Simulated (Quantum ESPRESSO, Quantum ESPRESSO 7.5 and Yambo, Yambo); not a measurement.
# Beyond one shot: Si3N4 (Fd-3m)

Wanted: G0W0 and self-consistent gaps of Si3N4 (Fd-3m).

Main program and level: Quantum ESPRESSO 7.5 and Yambo 5.3.0; PBE and many-body steps on it, plane waves.

**Experimental background.**

- Gap 4.3 ± 0.25 eV: gap from soft X-ray absorption and emission edges; soft X-ray absorption and emission spectroscopy; powder (earlier literature measurement) (quoted in “Photoluminescence and electronic transitions in cubic silicon nitride”, 2016, pmc:4698759).

### Step 1. The starting structure

The structure is cubic, space group Fd-3m (No. 227). Conventional cell: a = 7.787 Å, b = 7.787 Å, c = 7.787 Å, α = 90.00°, β = 90.00°, γ = 90.00°. Nearest to Si lie 6 N at 1.89 Å. Nearest to Si lie 4 N at 1.79 Å. Nearest to N lie 4 Si at 1.79 to 1.89 Å. Farther neighbours and most contacts between anions are not listed.

The cell and positions are those that the Materials Project relaxed with its own functionals (PBE, PBE+U or r2SCAN), kept fixed. This is not the form that Si3N4 usually takes at ambient conditions.

### Step 2. Empty states on the mesh, 4×4×4 mesh, 206 bands

This step: Quantum ESPRESSO 7.5; DFT, PBE, plane waves, norm-conserving pseudopotentials.

The sums over transitions need many empty states on a uniform mesh; this step solves for them.

The input, pw.in:

```
&control
  calculation = 'nscf'
  prefix = 'x'
  outdir = 'o'
  pseudo_dir = 'pseudo'
/
&system
  ibrav = 0
  nat = 14
  ntyp = 2
  ecutwfc = 72.0
  nbnd = 206
  force_symmorphic = .true.
/
&electrons
  conv_thr = 1e-9
  electron_maxstep = 80
  diago_full_acc = .true.
  diago_thr_init = 5e-6
/
ATOMIC_SPECIES
  Si 28.085 Si.upf
  N 14.007 N.upf
CELL_PARAMETERS angstrom
  -0.0000000000 3.8937180000 3.8937180000
  3.8937180000 0.0000000000 3.8937180000
  3.8937180000 3.8937180000 -0.0000000000
ATOMIC_POSITIONS crystal
  Si 0.1250000000 0.1250000000 0.6250000000
  Si 0.1250000000 0.6250000000 0.1250000000
  Si 0.6250000000 0.1250000000 0.1250000000
  Si 0.1250000000 0.1250000000 0.1250000000
  Si 0.7500000000 0.7500000000 0.7500000000
  Si 0.5000000000 0.5000000000 0.5000000000
  N 0.3675630000 0.3675630000 0.3675630000
  N 0.3526890000 0.8824370000 0.8824370000
  N 0.8824370000 0.8824370000 0.3526890000
  N 0.8824370000 0.3526890000 0.8824370000
  N 0.3675630000 0.3675630000 0.8973110000
  N 0.3675630000 0.8973110000 0.3675630000
  N 0.8824370000 0.8824370000 0.8824370000
  N 0.8973110000 0.3675630000 0.3675630000
K_POINTS automatic
  4 4 4 0 0 0
```

Launch:

```console
$ OMP_NUM_THREADS=1 mpirun -n 16 pw.x -nk 4 -in pw.in > pw.out
```

The log of the run:

```text
Program PWSCF v.7.5 starts

     This program is part of the open-source Quantum ESPRESSO suite
     for quantum simulation of materials; please cite
         "P. Giannozzi et al., J. Phys.:Condens. Matter 21 395502 (2009);
         "P. Giannozzi et al., J. Phys.:Condens. Matter 29 465901 (2017);
         "P. Giannozzi et al., J. Chem. Phys. 152 154105 (2020);
     in publications or presentations arising from this work. More details at

     Atomic positions and unit cell read from directory:
     o/x.save/

     Message from routine setup:
[...]
30.7604  30.7751  31.1273  31.1273  33.1296  33.1297  34.1308  34.1308
     [... 14 further rows ...]
    70.2988  70.6746  71.3061  71.3061  72.2534  72.2534  72.5592  72.5592
    72.8010  74.1440  74.1788  74.3534  74.3534  74.5568

          k = 0.3536 0.0000 0.0000 (  8220 PWs)   bands (ev):

     [... further k-points ...]

     highest occupied, lowest unoccupied level (ev):    10.9551   14.3533

     XML data file, pseudopotentials, collected wavefunctions

=------------------------------------------------------------------------------=
   JOB DONE.
=------------------------------------------------------------------------------=
```

Wall time 17 s (16 MPI ranks of Arm Neoverse V2, shared host); peak memory 1.5 GiB; 3.6 min of CPU time.

This step gave:

```yaml
gap: 3.398 eV
k_of_the_valence_top: 0, 0.25, -0.25
k_of_the_conduction_bottom: 0, 0, 0
least_direct_gap: 3.406 eV
k_points_computed: 8
lowest_point_of_the_top_converged_band_above_the_valence_top: 62.2658 eV
```

On this mesh the gap is 3.398 eV.

The density comes from a self-consistent run that is not shown.

### Step 3. Conversion and set-up

This step: Yambo 5.3.0; conversion and set-up on PBE, plane waves, norm-conserving pseudopotentials.

The states are converted to the many-body program's format and the q mesh is built.

Launch:

```console
$ (cd o/x.save; p2y > p2y.log; mv SAVE ../..); yambo > setup.log
```

The log of the run:

```text
 Yambo, version 5.3.0

 [02] CORE Variables Setup
 =========================

  [02.01] Unit cells
  ==================

  Cell kind             :  FCC
  Atoms in the cell     :  Si  N
  number of Si atoms    :   6
  number of N  atoms    :   8

  List of atomic masses
  Mass of Si    :  28.08500
  Mass of N     :  14.00700

  List of atomic coordinates    : [cc]
  Si1       :  5.518545  5.518545  1.839515  order 1
  Si2       :  5.518545  1.839515  5.518545  order 2
  Si3       :  1.839515  5.518545  5.518545  order 3
  Si4       :  1.839515  1.839515  1.839515  order 4
[...]
==========================================

 IBZ Q-points                                      :   8
 BZ  Q-points                                      :   64

 K/Q-points units:
 rlu = crystal or reduced units; cc = cartesian coordinates; iku = interal k-units

 Q [1]          [rlu]:  0.000000  0.000000  0.000000
 Q [2]          [rlu]:  0.22808E-16 -0.49479E-17  0.25000
 Q [3]          [rlu]: -0.45615E-16  0.98957E-17 -0.50000
[...]
Q [7]          [rlu]: -0.20954E-17 -0.50000     -0.50000
 Q [8]          [rlu]:  0.250000 -0.500000 -0.250000

  [03.01] X indexes
  =================

   [03.01.01] Sigma indexes
   ========================

 [06] Game Over & Game summary
```

### Step 4. G0W0

G0W0 replaces the xc potential by the self-energy, built once from these orbitals. Only a window of levels is corrected, while the sums run over the empty bands that the input names.

This step: G0W0 on PBE, plane waves, norm-conserving pseudopotentials.

The input, gw1.in:

```
HF_and_locXC
gw0
dyson
ppa
em1d
rim_cut
RandQpts= 1000000
RandGvec= 1 RL
EXXRLvcs= 72 Ry
VXCRLvcs= 288 Ry
Chimod= "HARTREE"
% BndsRnXp
 1 | 206 |
%
NGsBlkXp= 9 Ry
% LongDrXp
 1 | 1 | 1 |
%
% GbndRnge
 1 | 206 |
%
DysSolver= "n"
ExtendOut
PPAPntXp= 27.21138 eV
% QPkrange
 6 | 6 | 31 | 34 |
 1 | 1 | 31 | 34 |
%
```

Launch:

```console
$ OMP_NUM_THREADS=2 mpirun -n 8 yambo -F gw1.in -J gw1 -C gw1 > gw1.log
```

The log of the run:

```text
 Yambo, version 5.3.0

 [02] CORE Variables Setup
 =========================

  [... cell, symmetries and grids as in the set-up ...]

  [02.05] Energies & Occupations
  ==============================

  [X] === General ===
  [X] Electronic Temperature                        :  0.000000  0.000000 [eV K]
  [X] Bosonic    Temperature                        :  0.000000  0.000000 [eV K]
  [X] Finite Temperature mode                       : no
  [X] El. density                                   :  0.54207E+24 [cm-3]
  [X] Fermi Level                                   :  10.95512 [eV]

  [X] === Gaps and Widths ===
  [X] Conduction Band Min                           :  3.398220 [eV]
  [X] Valence Band Max                              :  0.000000 [eV]
  [X] Filled Bands                                  :   32
  [X] Empty Bands                                   :   33  206
  [X] Direct Gap                                    :  3.406488 [eV]
  [X] Direct Gap localized at k                     :  1
  [X] Indirect Gap                                  :  3.398220 [eV]
  [X] Indirect Gap between kpts                     :   6   1
  [X] Last valence band width                       :  0.702966 [eV]
  [X] 1st conduction band width                     :  3.290622 [eV]

 [03] Transferred momenta grid and indexing
 ==========================================

 IBZ Q-points                                      :   8
 BZ  Q-points                                      :   64

 K/Q-points units:
 rlu = crystal or reduced units; cc = cartesian coordinates; iku = interal k-units

 Q [1]          [rlu]:  0.000000  0.000000  0.000000
 Q [2]          [rlu]:  0.22808E-16 -0.49479E-17  0.25000
 Q [3]          [rlu]: -0.45615E-16  0.98957E-17 -0.50000
 Q [4]          [rlu]:  0.10477E-17  0.25000      0.25000
 Q [5]          [rlu]:  0.23174E-16  0.25000      0.50000
 Q [6]          [rlu]:  0.10266E-15  0.25000     -0.25000
 Q [7]          [rlu]: -0.20954E-17 -0.50000     -0.50000
 Q [8]          [rlu]:  0.250000 -0.500000 -0.250000

 [04] Coloumb potential Random Integration (RIM)
 ===============================================

  [04.01] RIM initialization
  ==========================

  * Diagonal components only detected *

  8 x (sBL volume)        :  0.038916 [a.u.]
  sBZ random points       :  1000000
  Points outside the sBZ  :   7996195
  RL volume               :  0.311329 [a.u.]
  Integrated volume       :  0.311477 [a.u.]

  [04.02] RIM integrals
  =====================

  Gamma point sphere radius             :  0.061470 [a.u.]
  Points outside the sphere             :   799659
  [Int_sBZ(q=0) 1/q^2]*(Vol_sBZ)^(-1/3) =:  7.764404
                                 should be <:  7.795600

  Summary of Coulomb integrals for non-metallic bands |Q|[au] RIM/Bare

  Q [1] 0.100000E-4 0.995998 * Q [2] 0.184879 1.064860
  Q [4] 0.213480 1.063764 * Q [6] 0.301906 1.026684
  Q [5] 0.354016 1.019317 * Q [3] 0.369758 1.017217
  Q [7] 0.426959 1.013693 * Q [8] 0.477355 1.010740

 [05] Dipoles
 ============

  [05.01] Setup: observables and procedures
  =========================================

  [WARNING] [x,Vnl] slows the Dipoles computation. To neglect it rename the ns.kb_pp file

 [06] Dynamic Dielectric Matrix (PPA)
 ====================================

 [SLK-Inversion]  Pools        :  2
 [SLK-Inversion]  BLACS grid   :  2  2

 [WR./gw1//ndb.pp]---------------------------------------------------------------
  Brillouin Zone Q/K grids (IBZ/BZ)                :    8   64    8   64
  RL vectors                                       :   9577 [WF]
  Coulomb cutoff potential                         : none
  Electronic Temperature                           :  0.000000 [K]
  Bosonic    Temperature                           :  0.000000 [K]
  PPA    diel. fun.  energies                      : Perdew, Burke & Ernzerhof(X)+Perdew, Burke & Ernzerhof(C)
  wavefunctions                                    : Perdew, Burke & Ernzerhof(X)+Perdew, Burke & Ernzerhof(C)
  Global Gauge                                     : length
  X matrix size                                    :   387
  X band range                                     :    1  206
  X e/h energy range                               : -1.000000 -1.000000 [eV]
  X Time ordering                                  : R
  X Hxc Kernel                                     : HARTREE
  X Drude frequency                                :  0.000000  0.000000
  X poles                                          :  100.0000 [o/o]
  RL vectors in the sum                            :   9577
  [r,Vnl] included                                 : yes
  Field direction                                  :  0.577350E-5  0.577350E-5  0.577350E-5
  BZ energy Double Grid                            : no
  BZ energy DbGd points                            : 0
  BZ Q point size factor                           : -1.000000
  X Optical Averaged directions                    : none

 [07] Local Exchange-Correlation + Non-Local Fock
 ================================================

 [VXC] Plane waves :   65763
 [EXS] Plane waves :   8291

 QP @ state[ 1 ] K range:  1  1
 QP @ state[ 1 ] b range:   31   34
 QP @ state[ 2 ] K range:   6   6
 QP @ state[ 2 ] b range:   31   34

 [xc] Functional : Perdew, Burke & Ernzerhof(X)+Perdew, Burke & Ernzerhof(C)
 [xc] LIBXC used to calculate xc functional
  PP Number of Atomic Species                      :  2
  NLCC RL compoments                               :   65763
  PP Number of Atomic Species                      :  2
  NLCC RL compoments                               :   65763

 [xc] E_xc :  -28.73699 [Ha]
      E_xc :  -57.47398 [Ry]

  Local XC kind (lXC) : Perdew, Burke & Ernzerhof(X)+Perdew, Burke & Ernzerhof(C)
  Non-Local XC kind (nlXC) : Hartree-Fock

  Corrections @ K [1] :  [eV]
 <31|nlXC|31> = -21.42819  0.38816E-17 <31|lXC|31> = -17.68827 -0.18882E-15
 <32|nlXC|32> = -21.42825 -0.38292E-17 <32|lXC|32> = -17.68828 -0.47204E-16
 <33|nlXC|33> = -6.721585 -0.81766E-18 <33|lXC|33> = -11.36948  0.47204E-16
 <34|nlXC|34> = -6.721595  0.13166E-17 <34|lXC|34> = -11.36948  0.000000

  Corrections @ K [6] :  [eV]
 <31|nlXC|31> = -20.81630 -0.26268E-17 <31|lXC|31> = -16.87491 -0.56645E-15
 <32|nlXC|32> = -21.47476 -0.16645E-17 <32|lXC|32> = -17.76122  0.000000
 <33|nlXC|33> = -6.589470  0.11693E-17 <33|lXC|33> = -11.63886 -0.18882E-15
 <34|nlXC|34> = -7.017722 -0.34937E-18 <34|lXC|34> = -12.25120  0.23602E-16

 [08] Dyson equation: Newton solver
 ==================================

  [08.01] G0W0 (W PPA)
  ====================

  [  GW  ] Bands range     :    1  206
  [GW/PPA] G damping       :  0.100000 [eV]

  QP @ state[ 1 ] K range:  1  1
  QP @ state[ 1 ] b range:   31   34
  QP @ state[ 2 ] K range:   6   6
  QP @ state[ 2 ] b range:   31   34

   Sc/G bands                                       :    1  206
   Sc/G damping                                     :  0.100000 ev
   Sc bands terminator                              : no
   Sx RL components                                 :   8291

   QP @ state[ 1 ] K range                          :  1  1
   QP @ state[ 1 ] b range                          :   31   34
   QP @ state[ 2 ] K range                          :   6   6
   QP @ state[ 2 ] b range                          :   31   34
   GF energies kind                                 : Perdew, Burke & Ernzerhof(X)+Perdew, Burke & Ernzerhof(C)
   GF WF`s kind                                     : Perdew, Burke & Ernzerhof(X)+Perdew, Burke & Ernzerhof(C)
   Xs energies kind                                 : Perdew, Burke & Ernzerhof(X)+Perdew, Burke & Ernzerhof(C)
   Xs WF`s kind                                     : Perdew, Burke & Ernzerhof(X)+Perdew, Burke & Ernzerhof(C)

 [11] Game Over & Game summary
```

Numbers from this step:

```
G0W0 gap on the points computed              : 4.356 eV
starting gap on the mesh                     : 3.398 eV
k of the valence top                         : 0, 0.25, -0.25
k of the conduction bottom                   : 0, 0, 0
least direct G0W0 gap on the computed points : 4.404 eV
Z at the valence top                         : 0.8106
Z at the conduction bottom                   : 0.8415
```

The gap on the mesh goes from 3.40 eV to 4.36 eV, a correction of +0.96 eV.

### Step 5. evGW0, cycle 1

This step: evGW0 on PBE, plane waves, norm-conserving pseudopotentials.

gw3.in, as its differences from gw1.in of step 4:

```diff
@@ -25,4 +25,4 @@
 % QPkrange
- 6 | 6 | 31 | 34 |
- 1 | 1 | 31 | 34 |
+ 1 | 8 | 29 | 35 |
 %
+GfnQPdb= "E < ./gw2/ndb.QP"
```

Launch:

```console
$ OMP_NUM_THREADS=2 mpirun -n 8 yambo -F gw3.in -J gw3,gw1_W -C gw3 > gw3.log
```

The log of the run:

```text
 Yambo, version 5.3.0

 [02] CORE Variables Setup
 =========================

  [... cell, symmetries and grids as in the set-up ...]

  [02.05] Energies & Occupations
  ==============================

  [X] === General ===
  [X] Electronic Temperature                        :  0.000000  0.000000 [eV K]
  [X] Bosonic    Temperature                        :  0.000000  0.000000 [eV K]
  [X] Finite Temperature mode                       : no
  [X] El. density                                   :  0.54207E+24 [cm-3]
  [X] Fermi Level                                   :  10.95512 [eV]

  [X] === Gaps and Widths ===
  [X] Conduction Band Min                           :  3.398220 [eV]
  [X] Valence Band Max                              :  0.000000 [eV]
  [X] Filled Bands                                  :   32
  [X] Empty Bands                                   :   33  206
  [X] Direct Gap                                    :  3.406488 [eV]
  [X] Direct Gap localized at k                     :  1
  [X] Indirect Gap                                  :  3.398220 [eV]
  [X] Indirect Gap between kpts                     :   6   1
  [X] Last valence band width                       :  0.702966 [eV]
  [X] 1st conduction band width                     :  3.290622 [eV]

 [03] Transferred momenta grid and indexing
 ==========================================

 IBZ Q-points                                      :   8
 BZ  Q-points                                      :   64

 K/Q-points units:
 rlu = crystal or reduced units; cc = cartesian coordinates; iku = interal k-units

 Q [1]          [rlu]:  0.000000  0.000000  0.000000
 Q [2]          [rlu]:  0.22808E-16 -0.49479E-17  0.25000
 Q [3]          [rlu]: -0.45615E-16  0.98957E-17 -0.50000
[...]
[G+QP] Indirect Gap                               :  4.356384 [eV]
  [G+QP] Indirect Gap between kpts                  :   6   1
  [G+QP] Last valence band width                    :  0.807406 [eV]
  [G+QP] 1st conduction band width                  :  3.539432 [eV]

  [coarse-grid] Minimum Bare Gap        [ev]:  3.398220
  [coarse-grid] Minimum Gap Correction  [ev]:  0.958164

  Eqp @ K [1]
  -21.69523 -17.90412 -16.83553 -16.83553 -16.83553 -15.72163 -15.72163 -15.72163
  -12.08876 -10.90064 -10.23705 -10.23705 -10.23705  -8.28649  -8.28649  -4.80709
  -4.807093 -4.807093 -2.663700 -2.663700 -2.663700 -2.157723 -2.157723 -2.157723
[...]
Eqp @ K [2]
[...]
Eqp @ K [3]
[...]
Eqp @ K [4]
[...]
Eqp @ K [5]
[...]
[... 2 further k-points ...]
  Eqp @ K [8]
[...]
13.54380  13.54380  13.63481  13.63481  14.31451  14.31451  14.45883  14.45883
   15.30910  15.30910  15.59465  15.59465  16.68694  16.68694  17.08096  17.08096

 [07] Dipoles
 ============

  [07.01] Setup: observables and procedures
  =========================================

 [08] Dynamic Dielectric Matrix (PPA)
 ====================================

   Sc/G bands                                       :    1  206
   Sc/G damping                                     :  0.100000 ev
   Sc bands terminator                              : no
   Sx RL components                                 :   8291

   QP @ state[ 1 ] K range                          :   1   8
   QP @ state[ 1 ] b range                          :   29   35
   GF energies kind                                 : Perdew, Burke & Ernzerhof(X)+Perdew, Burke & Ernzerhof(C)+ E < ./gw2/ndb.QP + @E Fit
   GF WF`s kind                                     : Perdew, Burke & Ernzerhof(X)+Perdew, Burke & Ernzerhof(C)
   Xs energies kind                                 : Perdew, Burke & Ernzerhof(X)+Perdew, Burke & Ernzerhof(C)
   Xs WF`s kind                                     : Perdew, Burke & Ernzerhof(X)+Perdew, Burke & Ernzerhof(C)

 [13] Game Over & Game summary
```

This step gave:

```yaml
quasiparticle_gap_on_the_mesh: 4.499 eV
gap_of_the_density_functional_on_the_mesh: 3.398 eV
k_of_the_valence_top: 0, 0.25, -0.25
k_of_the_conduction_bottom: 0, 0, 0
least_direct_quasiparticle_gap_on_the_computed_points: 4.549 eV
z_at_the_valence_top: 0.8158
z_at_the_conduction_bottom: 0.8514
```

Against G0W0 in Yambo (4×4×4 mesh, 206 bands, screening to 122.5 eV, Godby-Needs plasmon pole), the gap moves by +0.143 eV.

The program's own table gives 4.642 eV, which is too large where the input levels are shifted: this version takes Σc at the unshifted level E₀, yet steps from the shifted one. The value above is the Newton step from E₀, E₀ + Z(Σc + Σx − Vxc), rebuilt from the printed columns.

### Step 6. evGW0, cycle 2

The corrected levels of the last cycle go back in.

gw4.in, as its differences from gw3.in of step 5:

```diff
@@ -27,2 +27,2 @@
 %
-GfnQPdb= "E < ./gw2/ndb.QP"
+GfnQPdb= "E < ./gw3_fix/ndb.QP"
```

Launch:

```console
$ OMP_NUM_THREADS=2 mpirun -n 8 yambo -F gw4.in -J gw4,gw1_W -C gw4 > gw4.log
```

The log of the run:

```text
 Yambo, version 5.3.0

 [02] CORE Variables Setup
 =========================

  [... cell, symmetries and grids as in the set-up ...]

  [02.05] Energies & Occupations
  ==============================

  [X] === General ===
  [X] Electronic Temperature                        :  0.000000  0.000000 [eV K]
  [X] Bosonic    Temperature                        :  0.000000  0.000000 [eV K]
  [X] Finite Temperature mode                       : no
  [X] El. density                                   :  0.54207E+24 [cm-3]
[...]
Sx RL components                                 :   8291

   QP @ state[ 1 ] K range                          :   1   8
   QP @ state[ 1 ] b range                          :   29   35
   GF energies kind                                 : Perdew, Burke & Ernzerhof(X)+Perdew, Burke & Ernzerhof(C)+ E < ./gw2/ndb.QP + @E Fit+ E < ./gw3_fix/
   GF WF`s kind                                     : Perdew, Burke & Ernzerhof(X)+Perdew, Burke & Ernzerhof(C)
   Xs energies kind                                 : Perdew, Burke & Ernzerhof(X)+Perdew, Burke & Ernzerhof(C)
   Xs WF`s kind                                     : Perdew, Burke & Ernzerhof(X)+Perdew, Burke & Ernzerhof(C)

 [13] Game Over & Game summary
```

Numbers from this step:

* quasiparticle gap on the mesh: 4.519 eV
* gap of the density functional on the mesh: 3.398 eV
* k of the valence top: 0, 0.25, -0.25
* k of the conduction bottom: 0, 0, 0
* least direct quasiparticle gap on the computed points: 4.569 eV

Against the cycle before, the gap moves by +0.020 eV.

The program's own table gives 4.681 eV, which is too large where the input levels are shifted: this version takes Σc at the unshifted level E₀, yet steps from the shifted one. The value above is the Newton step from E₀, E₀ + Z(Σc + Σx − Vxc), rebuilt from the printed columns.

[end of part 1 of 2]

[Paths, hosts, dates, memory and timing lines, banners, echoed tables and standing remarks are left out of the program output.]

[Logs are printed without paths, hosts, clocks, repeated set-up lines and the standing remarks that a program may print on its own settings, such as how far it seeks lower states.]

[Runs of the session that timed out or met a known fault of the program may be left out.]

[Hosts, paths, dates, database ids (printed as entryN), source tags and the programs' standing remarks are cut or masked in the printed files.]
